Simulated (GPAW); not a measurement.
# Al K-edge XANES of Al on a Ti site in TiS, part 2 of 2

Aim: near-edge spectra at the defect, next to it and farther off in Al on a Ti site in TiS.

GPAW 26.7.0; X-ray absorption from dipole matrix elements to empty bands, plane-wave PAW PBE.

So far. Step 7 (Spectrum with XCH, S atom 9): Main maxima below 24 eV (height): 1.7 eV (1.83), 6.3 eV (1.27), 10.1 eV (1.39), 17.2 eV (1.11) and 22.3 eV (0.86). A K edge sees empty p states; the first features are S p mixed into the empty d states of the Ti neighbours, and the broad ones above probably into the cations' higher empty bands. Step 7 (Spectrum with XCH, S atom 9): The total-energy difference is 2466.78 eV. The functional leaves an error of a few eV in such absolute values.

## 8. Spectrum with XCH, S atom 16

The absorber has 3 Ti at 2.47 Å and 3 Ti at 2.49 Å (trigonal prismatic; 4.1 Å from the defect atom).

Input file xas.py:

```python
import numpy as np
from ase import Atoms
from ase.parallel import parprint, paropen
from gpaw import GPAW, PW, FermiDirac, Mixer, MixerDif, setup_paths
from gpaw.test import gen
setup_paths.insert(0, '.')
gen('S', name='fch1s', xcname='PBE', corehole=(1, 0, 1), write_xml=True)
from gpaw.mpi import world
world.barrier()

atoms = Atoms('AlTi7S8',
    cell=[[0, 0, -6.43412422],
     [-3.26717078, -5.65890579, 0],
     [-6.53434156, 0, 0]],
    scaled_positions=[[0.0014924, 0.8359321, 0.8332614],
     [0.9992866, 0.8324156, 0.3347561],
     [0.499452, 0.8334858, 0.8336979],
     [0.9990916, 0.3338968, 0.8322816],
     [0.4996369, 0.8361998, 0.3324933],
     [0.9995119, 0.334175, 0.334194],
     [0.4995219, 0.3321082, 0.8366129],
     [0.4999122, 0.332692, 0.3313364],
     [0.7454482, 0.9997943, 0.000735],
     [0.7461088, 0.000013, 0.5010048],
     [0.2528768, 0.0004832, 0.0005587],
     [0.7462756, 0.5009451, 0.9996939],
     [0.2536867, 0.0007816, 0.4995616],
     [0.7503577, 0.5001597, 0.5002917],
     [0.2527023, 0.5003546, 0.9998772],
     [0.2486723, 0.500273, 0.5002535]],
    magmoms=[0.5, 0.0, 0.0, 0.0, 0.0, 0.0, 0.0, 0.0, 0.0, 0.0, 0.0, 0.0, 0.0, 0.0, 0.0, 0.0],
    pbc=True)
atoms.calc = calc = GPAW(legacy_gpaw=True, mode=PW(400), xc='PBE', setups={15: 'fch1s'},
    kpts={'size': (2, 3, 3), 'gamma': True}, occupations=FermiDirac(0.1),
    charge=-1, mixer=MixerDif(0.05, 8, 50), maxiter=150,
    convergence={'density': 0.0001}, txt='scf.txt')
energy = atoms.get_potential_energy() + calc.get_reference_energy()
ef = calc.get_fermi_level()
out = dict(energy=energy, fermi=ef, forces=atoms.get_forces().tolist(), magmoms=atoms.get_magnetic_moments().tolist())
parprint(f'all-electron energy {energy:.4f} eV, Fermi level {ef:.4f} eV')
ev = np.array([[calc.get_eigenvalues(k, s) for k in range(len(calc.get_ibz_k_points()))] for s in range(calc.get_number_of_spins())])
out['homo'], out['lumo'], out['counts'] = ev[ev < ef].max(), ev[ev > ef].min(), sorted(set((ev < ef).sum((0, 2)).tolist()))
out['filled'] = (ev[:, 0] < ef).sum(1).tolist()

from ase.units import Ha
from gpaw.xas import dipole_matrix_elements
nb = int(calc.get_number_of_electrons() / 2) + 148
top, nb = nb, nb + 8 + nb // 12
nscf = calc.fixed_density(kpts={'size': (3, 3, 3), 'gamma': True}, nbands=nb,
    convergence={'bands': top, 'eigenstates': 1e-5}, maxiter=60, txt='nscf.txt')
cell = atoms.cell.array
ops = [cell.T @ U.T @ np.linalg.inv(cell.T) for U in nscf.wfs.kd.symmetry.op_scc]
E = np.arange(-6, 28, 0.1)
fwhm = np.interp(E, [4, 25], [0.9, 3.5])
Y, X, zero, highest = 0, 0, 1e9, 1e9
for spin in range(nscf.get_number_of_spins()):
    wfs = nscf.wfs
    A = dipole_matrix_elements(wfs.setups[15])
    eps = np.zeros((wfs.kd.nibzkpts, nb))
    d = np.zeros((3, A.shape[1], wfs.kd.nibzkpts, nb), complex)
    for kpt in wfs.kpt_u:
        if kpt.s == spin and 15 in kpt.P_ani:
            eps[kpt.k] = kpt.eps_n * Ha
            d[:, :, kpt.k] = (kpt.weight * wfs.nspins / 2) ** 0.5 * np.inner(A, kpt.P_ani[15])
    world.sum(eps)
    world.sum(d)
    T = np.einsum('amkn,bmkn->abkn', d, d.conj()).real
    T = sum(np.einsum('ai,ijkn,bj->abkn', R, T, R) for R in ops) / len(ops)
    empty = eps > ef
    zero, highest = min(zero, eps[empty].min()), min(highest, eps[:, top - 1].min())
    lines = [(eps, T, empty)] if spin == 0 else lines + [(eps, T, empty)]
for eps, T, empty in lines:
    f = np.einsum('aakn->akn', T).reshape(3, -1)
    x = eps.ravel() - zero
    w = np.interp(x, E, fwhm) / 2.35482
    g = np.exp(-0.5 * ((E[:, None] - x) / w) ** 2) / (w * (2 * np.pi) ** 0.5)
    Y = Y + (f * empty.ravel()) @ g.T
    X = X + (f * ~empty.ravel()) @ g.T
out.update(E=E.round(2).tolist(), xas=Y.tolist(), xes=X.tolist(), zero=zero, valid=highest - zero, nk=len(eps), nb=nb)
for i in range(0, len(E), 10):
    parprint(f'{E[i]:7.2f}', *(f'{v:10.3e}' for v in Y[:, i]))
import json
with paropen('out.json', 'w') as f:
    json.dump(out, f)
```

Started as:

```
> OMP_NUM_THREADS=1 mpirun -n 4 gpaw python xas.py
```

Wall time 5.8 min (4 MPI ranks of Arm Neoverse V2, shared host); peak memory 0.71 GiB; 23 min of CPU time.

The S K spectrum, S atom 16, excited-electron core hole (neutral cell) (energy from the lowest empty level; intensity scaled to a mean of 1 over the first 20 eV):

```csv
E (eV),isotropic,ε ∥ x,ε ∥ z
-2.0,0.00,0.00,0.00
-1.5,0.00,0.00,0.00
-1.0,0.00,0.00,0.00
-0.5,0.01,0.01,0.02
0.0,0.15,0.14,0.17
0.5,0.65,0.65,0.67
1.0,1.58,1.72,1.29
1.5,2.22,2.51,1.64
2.0,2.00,2.14,1.72
2.5,1.51,1.41,1.70
3.0,1.16,1.06,1.36
3.5,0.70,0.69,0.72
4.0,0.33,0.24,0.52
4.5,0.39,0.23,0.69
5.0,0.69,0.46,1.14
5.5,0.99,0.72,1.53
6.0,1.22,1.01,1.67
6.5,1.22,1.15,1.37
7.0,1.00,1.02,0.94
7.5,0.82,0.86,0.75
8.0,0.82,0.85,0.75
8.5,0.95,1.00,0.84
9.0,1.14,1.20,1.02
9.5,1.31,1.31,1.31
10.0,1.43,1.36,1.58
10.5,1.48,1.37,1.69
11.0,1.35,1.27,1.53
11.5,1.07,1.01,1.20
12.0,0.80,0.76,0.87
12.5,0.62,0.62,0.64
13.0,0.56,0.59,0.49
13.5,0.57,0.64,0.41
14.0,0.64,0.76,0.40
14.5,0.75,0.88,0.47
15.0,0.85,0.97,0.59
15.5,0.92,1.01,0.73
16.0,0.97,1.03,0.84
16.5,1.02,1.07,0.93
17.0,1.05,1.09,0.99
17.5,1.05,1.06,1.04
18.0,1.00,0.97,1.06
18.5,0.93,0.86,1.05
19.0,0.85,0.77,1.00
19.5,0.80,0.73,0.93
20.0,0.78,0.74,0.86
20.5,0.79,0.78,0.81
21.0,0.82,0.83,0.80
21.5,0.86,0.87,0.83
22.0,0.89,0.90,0.87
22.5,0.90,0.89,0.91
23.0,0.88,0.87,0.92
23.5,0.85,0.83,0.90
24.0,0.81,0.78,0.86
24.5,0.77,0.75,0.81
25.0,0.74,0.73,0.76
25.5,0.73,0.73,0.73
26.0,0.75,0.76,0.72
26.5,0.79,0.81,0.74
```

Main maxima below 24 eV (height): 1.6 eV (2.23), 6.2 eV (1.26), 10.4 eV (1.48), 17.2 eV (1.06) and 22.5 eV (0.90). 

The total-energy difference is 2466.87 eV.

## 9. The sites side by side

```csv
atom,surroundings,onset shift (eV),energy of the highest intensity below 16 eV
9,"3 Ti at 2.45 Å, 1 Al at 2.50 Å and 2 Ti at 2.50 Å (trigonal prismatic; 2.5 Å from the defect atom)",+0.00,1.7
16,3 Ti at 2.47 Å and 3 Ti at 2.49 Å (trigonal prismatic; 4.1 Å from the defect atom),+0.09,1.6
```

On one energy scale, from the first site's zero:

```csv
E (eV),atom 9,atom 16
-2.0,0.00,0.00
-1.0,0.00,0.00
0.0,0.19,0.10
1.0,1.29,1.40
2.0,1.75,2.08
3.0,1.21,1.23
4.0,0.60,0.37
5.0,0.89,0.62
6.0,1.23,1.19
7.0,1.05,1.04
8.0,0.85,0.81
9.0,1.19,1.11
10.0,1.39,1.41
11.0,1.19,1.39
12.0,0.72,0.84
13.0,0.55,0.56
14.0,0.62,0.62
15.0,0.81,0.83
16.0,0.99,0.96
17.0,1.11,1.05
18.0,1.05,1.01
19.0,0.89,0.86
20.0,0.80,0.78
21.0,0.81,0.81
22.0,0.86,0.88
23.0,0.84,0.89
24.0,0.76,0.82
25.0,0.70,0.74
26.0,0.70,0.74
```

## 10. Results

* absorber and edge: Al K, atom 1 of the ground-state input (counted from 1)
* surroundings: 1 S at 2.48 Å, 4 S at 2.49 Å and 1 S at 2.51 Å (trigonal prismatic; the defect atom itself)
* highest intensity below 16 eV: 4.1 eV above the zero, height 3.80
* photon energy of the zero (spin-polarised hole, raw): 1558.1 eV (uncertain by a few eV)

In words: The Al K edge of atom 1, with 1 S at 2.48 Å, 4 S at 2.49 Å and 1 S at 2.51 Å (trigonal prismatic; the defect atom itself), has its highest intensity of the first 16 eV at 4.1 eV above the zero, near 1562 eV in photon energy (uncertain by a few eV), 3.8 times the mean level of the first 20 eV (Gaussian full width 0.9 eV up to 4 eV, rising linearly to 3.5 eV at 25 eV). The S K spectra of the 2 sites differ in shape by up to 12 % r.m.s. after the best shift, and their zeros spread over 0.09 eV. At the Al K edge of atom 1 polarisation matters most near 4.5 eV, where the curves differ by 2.7 on this scale. The hole lies in one spin channel, while the script sums the empty states of both and takes the lower zero; where the two channels are split, this blurs and shifts the curve. The cell shows no gap over 0.35 eV; the host's own band filling, the defect's levels or the functional may be the cause. The starting moments shrank to 0.00 μB or less, so this is hardly a magnetic state. In so small a cell the defects form an ordered array, and no site is far from one. The holes are only 6.4 Å apart, so the shape is probably not converged with cell size; no larger cell was run here. The mesh is coarse (0.37 Å⁻¹ between points), so small maxima may be mesh ripples.

[Logs are printed without paths, hosts, clocks, repeated set-up lines and the standing remarks that a program may print on its own settings, such as how far it seeks lower states.]

[Hosts, paths, dates, database ids (printed as entryN), source tags and the programs' standing remarks are cut or masked in the printed files.]

[Lists of maxima count a maximum above −3 eV only where it reaches 4 % of the highest in the window and stands out from its surroundings by 2 % of it (1.5 % where it reaches 55 %); shoulders and weaker maxima are passed over, and of the rest the first, up to two pre-edge ones and the few strongest are named.]
